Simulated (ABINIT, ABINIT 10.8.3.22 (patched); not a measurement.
## Completion of the band sum in GW: Ca2Pb (Fm-3m)

Aim: few bands, with and without a completion of the sum over empty states, for Ca2Pb (Fm-3m).

Method: LDA and many-body steps on it, plane waves, in ABINIT 10.8.3.22 (patched build).

## 1. The structure

The structure is cubic, space group Fm-3m (No. 225). The conventional cell has a = 7.603 Å, b = 7.603 Å, c = 7.603 Å, α = 90.00°, β = 90.00°, γ = 90.00°. Nearest to Ca lie 4 Pb at 3.29 Å. Nearest to Pb lie 8 Ca at 3.29 Å. Farther neighbours are not listed.

The cell and positions are those that the Materials Project relaxed with its own functionals (PBE, PBE+U or r2SCAN), kept fixed. Spin-orbit coupling is left out unless a step names it.

## 2. Empty states on the mesh, 2×2×2 mesh, 107 bands

This step: ABINIT 10.8.3.22 (patched build); DFT, LDA, plane waves, norm-conserving pseudopotentials.

The sums over transitions need many empty states on a uniform mesh; this step solves for them.

run.abi

```
acell 3*1.0 Angstrom
rprim 
  0.000000000000 3.801573480000 3.801573480000
  3.801573480000 0.000000000000 3.801573480000
  3.801573480000 3.801573480000 0.000000000000
ntypat 2
znucl 20 82
natom 3
typat 1 1 2
xred 
  0.750000000000 0.750000000000 0.750000000000
  0.250000000000 0.250000000000 0.250000000000
  0.000000000000 0.000000000000 0.000000000000
pp_dirpath "pseudos"
pseudos "Ca.upf, Pb.upf"
ecut 30
ngkpt 2 2 2
nshiftk 1
shiftk 0 0 0
kptopt 1
chksymbreak 0
iscf -2
irdden 1
istwfk *1
nband 107
nbdbuf 8
tolwfr 1e-09
nstep 60
prtvol 0
indata_prefix "in"
outdata_prefix "out"
tmpdata_prefix "tmp"
```

On the command line:

```
$ abinit run.abi > log
```

Numbers of over 12 decimals in the logs are rounded to 6 here.

Output:

```text
.Version 10.8.3.22 of ABINIT. v10.8.2 released Aug 2026.

 Symmetries : space group Fm -3 m (#225); Bravais cF (face-center cubic)
[... echo of the input left out ...]
== DATASET  1 ==================================================================
-   mpi_nproc: 1, omp_nthreads: -1 (-1 if OMP is not activated)

--- !DatasetInfo
iteration_state: {dtset: 1, }
dimensions: {natom: 3, nkpt: 3, mband: 107, nsppol: 1, nspinor: 1, nspden: 1, mpw: 5817, }
cutoff_energies: {ecut:  30.0, pawecutdg:  -1.0, }
[...]
1.55188    1.55188    1.57461    1.57461    1.57461    1.59073    1.65822    1.65822
   1.65822    1.70465    1.70465    1.72686    1.72686    1.72688    1.72867    1.73296
   1.73296    1.73338    1.74195
 prteigrs : prtvol=0 or 1, do not print more k-points.

== END DATASET(S) ==============================================================
================================================================================

 -outvars: echo values of variables after computation  --------
            nband         107
             nkpt           3
          spgroup         225
 [... the other variables as echoed above ...]

 Calculation completed.
```

Run time: 75 s. Hardware: 1 MPI rank of Arm Neoverse V1, shared host; peak memory 0.1 GiB.

This step gave:

```yaml
gap: 0.6721 eV
k_of_the_valence_top: 0.5, 0, 0
k_of_the_conduction_bottom: 0.5, 0.5, 0
least_direct_gap: 0.7222 eV
k_points_computed: 3
lowest_point_of_the_top_converged_band_above_the_valence_top: 40.03 eV
```

On this mesh the gap is 0.672 eV.

The density comes from a self-consistent run that is not shown.

## 3. Screening, 2×2×2 mesh, 99 bands, screening to 122.5 eV

The RPA dielectric matrix is built and inverted for each q.

This step: RPA screening on LDA, plane waves, norm-conserving pseudopotentials.

Edit run.abi of step 2 so:

```diff
@@ -21,10 +21,11 @@
 chksymbreak 0
-iscf -2
-irdden 1
 istwfk *1
-nband 107
-nbdbuf 8
-tolwfr 1e-09
-nstep 60
-prtvol 0
+occopt 1
+irdwfk 1
+optdriver 3
+nband 99
+ecuteps 4.5
+inclvkb 2
+awtr 1
+symchi 1
 indata_prefix "in"
```

On the command line:

```
$ abinit run.abi > log
```

Output:

```text
.Version 10.8.3.22 of ABINIT. v10.8.2 released Aug 2026.

 Symmetries : space group Fm -3 m (#225); Bravais cF (face-center cubic)
[... echo of the input left out ...]
== DATASET  1 ==================================================================
-   mpi_nproc: 1, omp_nthreads: -1 (-1 if OMP is not activated)

--- !DatasetInfo
iteration_state: {dtset: 1, }
dimensions: {natom: 3, nkpt: 3, mband: 99, nsppol: 1, nspinor: 1, nspden: 1, mpw: 5817, }
cutoff_energies: {ecut:  30.0, pawecutdg:  -1.0, }
electrons: {nelect:   3.40000000E+01, charge:   0.00000000E+00, occopt:   1.00000000E+00, tsmear:   1.00000000E-02, }

 SCREENING: Calculation of the susceptibility and dielectric matrices

 Based on a program developped by R.W. Godby, V. Olevano, G. Onida, and L. Reining.
 Incorporated in ABINIT by V. Olevano, G.-M. Rignanese, and M. Torrent.
.Using double precision arithmetic ; gwpc =  8

[... cell and pseudopotentials left out ...]
--------------------------------------------------------------------------------

 ==== K-mesh for the wavefunctions ====
 Number of points in the irreducible wedge :     3
[... list of points left out ...]
 Together with 48 symmetry operations and time-reversal symmetry
 yields     8 points in the full Brillouin Zone.

 ==== Q-mesh for the screening function ====
 Number of points in the irreducible wedge :     3
[... list of points left out ...]
 Together with 48 symmetry operations and time-reversal symmetry
 yields     8 points in the full Brillouin Zone.

 setmesh: FFT mesh size selected  =    36x   36x   36
          total number of points  =        46656

 vcoul_init : cutoff-mode = AUXILIARY_FUNCTION
 q-points for optical limit:   1
     1)      0.000010    0.000020    0.000030

- screening: taking advantage of time-reversal symmetry
- Maximum band index for partially occupied states nbvw = 17
- Remaining bands to be divided among processors   nbcw = 82
- Number of bands treated by each node ~82

 Number of electrons calculated from density =   34.0000; Expected =   34.0000
 average of density, n =  0.045852
 r_s =    1.7332
 omega_plasma =   20.6555 [eV]

 calculating chi0 at frequencies [eV] :
  1    0.000000E+00    0.000000E+00
  2    0.000000E+00    2.065555E+01

--------------------------------------------------------------------------------
  q-point number  1        q = ( 0.000000, 0.000000, 0.000000) [r.l.u.]
--------------------------------------------------------------------------------
[... chi0 elements left out ...]
 For q-point:  0.000010 0.000020 0.000030
  dielectric constant =  56.9336
  dielectric constant without local fields =  74.3502

  Average fulfillment of the sum rule on Im[epsilon] for q-point    1 :     60.86  [%]
[... wings left out ...]
  q-point number  2        q = ( 0.500000, 0.000000, 0.000000) [r.l.u.]
--------------------------------------------------------------------------------
[... chi0 elements left out ...]
  Average fulfillment of the sum rule on Im[epsilon] for q-point    2 :     69.41  [%]

 [... 1 further q-points ...]
```

Wall time 25 s (1 MPI rank); peak memory 0.34 GiB.

Numbers from this step:

```yaml
eps_infinity_with_local_fields_on_this_mesh_along_the_program_s_q_direction: 56.93
the_same_without_local_fields: 74.35
plasma_frequency: 20.66 eV
plane_waves_in_the_screening_matrix: 331
```

Local fields lower ε∞ by 23 %. On a Γ-centred mesh this coarse the value itself is usually too large, while a short band sum pulls it down.

## 4. 99 bands

The self-energy is evaluated for the states that the input lists, and the levels follow from it, in one-shot runs by the linearised quasiparticle equation.

This step: G0W0 on LDA, plane waves, norm-conserving pseudopotentials.

Edit run.abi of step 3 so:

```diff
@@ -24,8 +24,19 @@
 irdwfk 1
-optdriver 3
+optdriver 4
 nband 99
+gwcalctyp 0
+ecutsigx 30
+symsigma 1
+nkptgw 3
+kptgw 
+  0.5000000000 0.0000000000 0.0000000000
+  0.5000000000 0.5000000000 0.0000000000
+  0.0000000000 0.0000000000 0.0000000000
+bdgw 
+  16 20
+  16 19
+  15 20
 ecuteps 4.5
-inclvkb 2
-awtr 1
-symchi 1
+irdscr 1
+ppmodel 1
 indata_prefix "in"
```

On the command line:

```
$ abinit run.abi > log
```

Output:

```text
.Version 10.8.3.22 of ABINIT. v10.8.2 released Aug 2026.

 Symmetries : space group Fm -3 m (#225); Bravais cF (face-center cubic)
[... echo of the input left out ...]
== DATASET  1 ==================================================================
-   mpi_nproc: 1, omp_nthreads: -1 (-1 if OMP is not activated)

--- !DatasetInfo
iteration_state: {dtset: 1, }
dimensions: {natom: 3, nkpt: 3, mband: 99, nsppol: 1, nspinor: 1, nspden: 1, mpw: 5817, }
cutoff_energies: {ecut:  30.0, pawecutdg:  -1.0, }
electrons: {nelect:   3.40000000E+01, charge:   0.00000000E+00, occopt:   1.00000000E+00, tsmear:   1.00000000E-02, }

 SIGMA: Calculation of the GW corrections

 Based on a program developped by R.W. Godby, V. Olevano, G. Onida, and L. Reining.
 Incorporated in ABINIT by V. Olevano, G.-M. Rignanese, and M. Torrent.
.Using double precision arithmetic ; gwpc =  8

[... cell and pseudopotentials left out ...]
--------------------------------------------------------------------------------

 ==== K-mesh for the wavefunctions ====
 Number of points in the irreducible wedge :     3
[... list of points left out ...]
 Together with 48 symmetry operations and time-reversal symmetry
 yields     8 points in the full Brillouin Zone.

 ==== Q-mesh for screening function ====
 Number of points in the irreducible wedge :     3
[... list of points left out ...]
 Together with 48 symmetry operations and time-reversal symmetry
 yields     8 points in the full Brillouin Zone.

 vcoul_init : cutoff-mode = AUXILIARY_FUNCTION
 q-points for optical limit:   1
     1)      0.000010    0.000020    0.000030
 setmesh: FFT mesh size selected  =    50x   50x   50
          total number of points  =       125000

 Number of electrons calculated from density =   34.0000; Expected =   34.0000
 average of density, n =  0.045852
 r_s =    1.7332
 omega_plasma =   20.6555 [eV]

 === KS Band Gaps ===
  >>>> For spin  1
   Minimum direct gap =   0.7222 [eV], located at k-point      :   0.5000  0.5000  0.0000
   Fundamental gap    =   0.6721 [eV], Top of valence bands at :   0.5000  0.0000  0.0000
                                       Bottom of conduction at :   0.5000  0.5000  0.0000
 SIGMA fundamental parameters:
 PLASMON POLE MODEL  1
 number of plane-waves for SigmaX                 5817
 number of plane-waves for SigmaC and W            331
 number of plane-waves for wavefunctions          5817
 number of bands                                    99
 number of independent spin polarizations            1
 number of spinorial components                      1
 number of k-points in IBZ                           3
 number of q-points in IBZ                           3
 number of symmetry operations                      48
 number of k-points in BZ                            8
 number of q-points in BZ                            8
 number of frequencies for dSigma/dE                 9
 frequency step for dSigma/dE [eV]                0.25
 number of omega for Sigma on real axis              0
 max omega for Sigma on real axis  [eV]           0.00
 zcut for avoiding poles [eV]                     0.10

 EPSILON^-1 parameters (SCR file):
 dimension of the eps^-1 matrix on file            331
 dimension of the eps^-1 matrix used               331
 number of plane-waves for wavefunctions          5817
 number of bands                                    99
 number of q-points in IBZ                           3
 number of frequencies                               2
 number of real frequencies                          1
 number of imag frequencies                          1

 matrix elements of self-energy operator (all in [eV])

 Perturbative Calculation

--- !SelfEnergy_ee
iteration_state: {dtset: 1, }
kpoint     : [   0.500,    0.000,    0.000, ]
spin       : 1
KS_gap     :    2.080
QP_gap     :    2.742
Delta_QP_KS:    0.662
data: !SigmaeeData |
     Band     E0 <VxcDFT>   SigX SigC(E0)      Z dSigC/dE  Sig(E)    E-E0       E
       16   3.272 -10.570 -11.729   1.114   0.779  -0.284 -10.605  -0.035   3.237
       17   3.272 -10.570 -11.729   1.114   0.779  -0.284 -10.605  -0.035   3.237
       18   5.351  -9.165  -4.494  -3.864   0.778  -0.285  -8.538   0.628   5.979
       19   5.525 -10.666  -5.051  -4.259   0.762  -0.312  -9.633   1.033   6.558
       20   5.525 -10.666  -5.051  -4.259   0.762  -0.312  -9.633   1.033   6.558

--- !SelfEnergy_ee
iteration_state: {dtset: 1, }
kpoint     : [   0.500,    0.500,    0.000, ]
spin       : 1
KS_gap     :    0.722
QP_gap     :    1.508
Delta_QP_KS:    0.786
data: !SigmaeeData |
     Band     E0 <VxcDFT>   SigX SigC(E0)      Z dSigC/dE  Sig(E)    E-E0       E
       16   3.222  -9.967 -11.595   1.279   0.782  -0.279 -10.240  -0.273   2.948
[...]
--- !SelfEnergy_ee
iteration_state: {dtset: 1, }
kpoint     : [   0.000,    0.000,    0.000, ]
spin       : 1
KS_gap     :    1.100
QP_gap     :    1.473
Delta_QP_KS:    0.373
data: !SigmaeeData |
     Band     E0 <VxcDFT>   SigX SigC(E0)      Z dSigC/dE  Sig(E)    E-E0       E
[...]
18   4.156  -8.714  -4.718  -3.430   0.792  -0.263  -8.266   0.447   4.604
       19   5.088 -11.732  -5.682  -4.343   0.757  -0.321 -10.440   1.293   6.381
       20   5.088 -11.732  -5.682  -4.343   0.757  -0.321 -10.440   1.293   6.381

 New Fermi energy :        1.413643E-01 Ha ,    3.846718E+00 eV

 === QP Band Gaps ===
  >>>> For spin  1
   Minimum direct gap =   1.4731 [eV], located at k-point      :   0.0000  0.0000  0.0000
   Fundamental gap    =   1.2190 [eV], Top of valence bands at :   0.5000  0.0000  0.0000
                                       Bottom of conduction at :   0.5000  0.5000  0.0000

== END DATASET(S) ==============================================================
================================================================================

 -outvars: echo values of variables after computation  --------
           etotal      0.0000000000E+00
            nband          99
             nkpt           3
          spgroup         225
 [... the other variables as echoed above ...]

 Calculation completed.
```

It took 33 s on 1 MPI rank; peak memory 0.36 GiB.

This step gave:

| Property | Result |
| --- | --- |
| G0W0 gap on the points computed | 1.219 eV |
| starting gap on the mesh | 0.6721 eV |
| k of the valence top | 0.5, 0, 0 |
| k of the conduction bottom | 0.5, 0.5, 0 |
| Z at the valence top | 0.779 |
| Z at the conduction bottom | 0.786 |
| least direct G0W0 gap on the computed points | 1.473 eV |

The gap on the mesh goes from 0.67 eV to 1.22 eV, a correction of +0.55 eV.

## 5. Screening, 2×2×2 mesh, 25 bands, screening to 122.5 eV

This step: RPA screening on LDA, plane waves, norm-conserving pseudopotentials.

Edit run.abi of step 4 so:

```diff
@@ -24,19 +24,8 @@
 irdwfk 1
-optdriver 4
-nband 99
-gwcalctyp 0
-ecutsigx 30
-symsigma 1
-nkptgw 3
-kptgw 
-  0.5000000000 0.0000000000 0.0000000000
-  0.5000000000 0.5000000000 0.0000000000
-  0.0000000000 0.0000000000 0.0000000000
-bdgw 
-  16 20
-  16 19
-  15 20
+optdriver 3
+nband 25
 ecuteps 4.5
-irdscr 1
-ppmodel 1
+inclvkb 2
+awtr 1
+symchi 1
 indata_prefix "in"
```

On the command line:

```
$ abinit run.abi > log
```

Output:

```text
.Version 10.8.3.22 of ABINIT. v10.8.2 released Aug 2026.

 Symmetries : space group Fm -3 m (#225); Bravais cF (face-center cubic)
[... echo of the input left out ...]
== DATASET  1 ==================================================================
-   mpi_nproc: 1, omp_nthreads: -1 (-1 if OMP is not activated)

--- !DatasetInfo
iteration_state: {dtset: 1, }
dimensions: {natom: 3, nkpt: 3, mband: 25, nsppol: 1, nspinor: 1, nspden: 1, mpw: 5817, }
cutoff_energies: {ecut:  30.0, pawecutdg:  -1.0, }
electrons: {nelect:   3.40000000E+01, charge:   0.00000000E+00, occopt:   1.00000000E+00, tsmear:   1.00000000E-02, }

 SCREENING: Calculation of the susceptibility and dielectric matrices

 Based on a program developped by R.W. Godby, V. Olevano, G. Onida, and L. Reining.
 Incorporated in ABINIT by V. Olevano, G.-M. Rignanese, and M. Torrent.
.Using double precision arithmetic ; gwpc =  8

[... cell and pseudopotentials left out ...]
--------------------------------------------------------------------------------

 ==== K-mesh for the wavefunctions ====
 Number of points in the irreducible wedge :     3
[... list of points left out ...]
 Together with 48 symmetry operations and time-reversal symmetry
 yields     8 points in the full Brillouin Zone.

 ==== Q-mesh for the screening function ====
 Number of points in the irreducible wedge :     3
[... list of points left out ...]
 Together with 48 symmetry operations and time-reversal symmetry
 yields     8 points in the full Brillouin Zone.

 setmesh: FFT mesh size selected  =    36x   36x   36
          total number of points  =        46656

 vcoul_init : cutoff-mode = AUXILIARY_FUNCTION
 q-points for optical limit:   1
     1)      0.000010    0.000020    0.000030

- screening: taking advantage of time-reversal symmetry
- Maximum band index for partially occupied states nbvw = 17
- Remaining bands to be divided among processors   nbcw = 8
- Number of bands treated by each node ~8

 Number of electrons calculated from density =   34.0000; Expected =   34.0000
 average of density, n =  0.045852
 r_s =    1.7332
 omega_plasma =   20.6555 [eV]

 calculating chi0 at frequencies [eV] :
  1    0.000000E+00    0.000000E+00
  2    0.000000E+00    2.065555E+01

--------------------------------------------------------------------------------
  q-point number  1        q = ( 0.000000, 0.000000, 0.000000) [r.l.u.]
--------------------------------------------------------------------------------
[... chi0 elements left out ...]
 For q-point:  0.000010 0.000020 0.000030
  dielectric constant =  54.3505
  dielectric constant without local fields =  73.0887

  Average fulfillment of the sum rule on Im[epsilon] for q-point    1 :     11.00  [%]
[... wings left out ...]
  q-point number  2        q = ( 0.500000, 0.000000, 0.000000) [r.l.u.]
--------------------------------------------------------------------------------
[... chi0 elements left out ...]
  Average fulfillment of the sum rule on Im[epsilon] for q-point    2 :     17.38  [%]

 [... 1 further q-points ...]
```

Wall time 5 s (1 MPI rank); peak memory 0.23 GiB.

Numbers from this step:

| Property | Result |
| --- | --- |
| ε∞ with local fields, on this mesh, along the program's q direction | 54.35 |
| the same without local fields | 73.09 |
| plasma frequency | 20.66 eV |
| plane waves in the screening matrix | 331 |

(Continued in part 2 of 2.)

[Paths, hosts, dates, memory and timing lines, banners, echoed tables and standing remarks are left out of the program output.]

[Logs are printed without paths, hosts, clocks, repeated set-up lines and the standing remarks that a program may print on its own settings, such as how far it seeks lower states.]

[Runs of the session that timed out or met a known fault of the program may be left out.]

[Hosts, paths, dates, database ids (printed as entryN), source tags and the programs' standing remarks are cut or masked in the printed files.]

[G0W0 gaps are taken among the corrected bands and points alone; a level outside them can change the order at an edge.]

[Where the unnamed code stands beside ABINIT at settings called matched, ABINIT's density can come from a denser mesh and the files from another edition; pairs whose starting gaps differed by over 0.03 eV were left out, so agreement reads better than it is.]
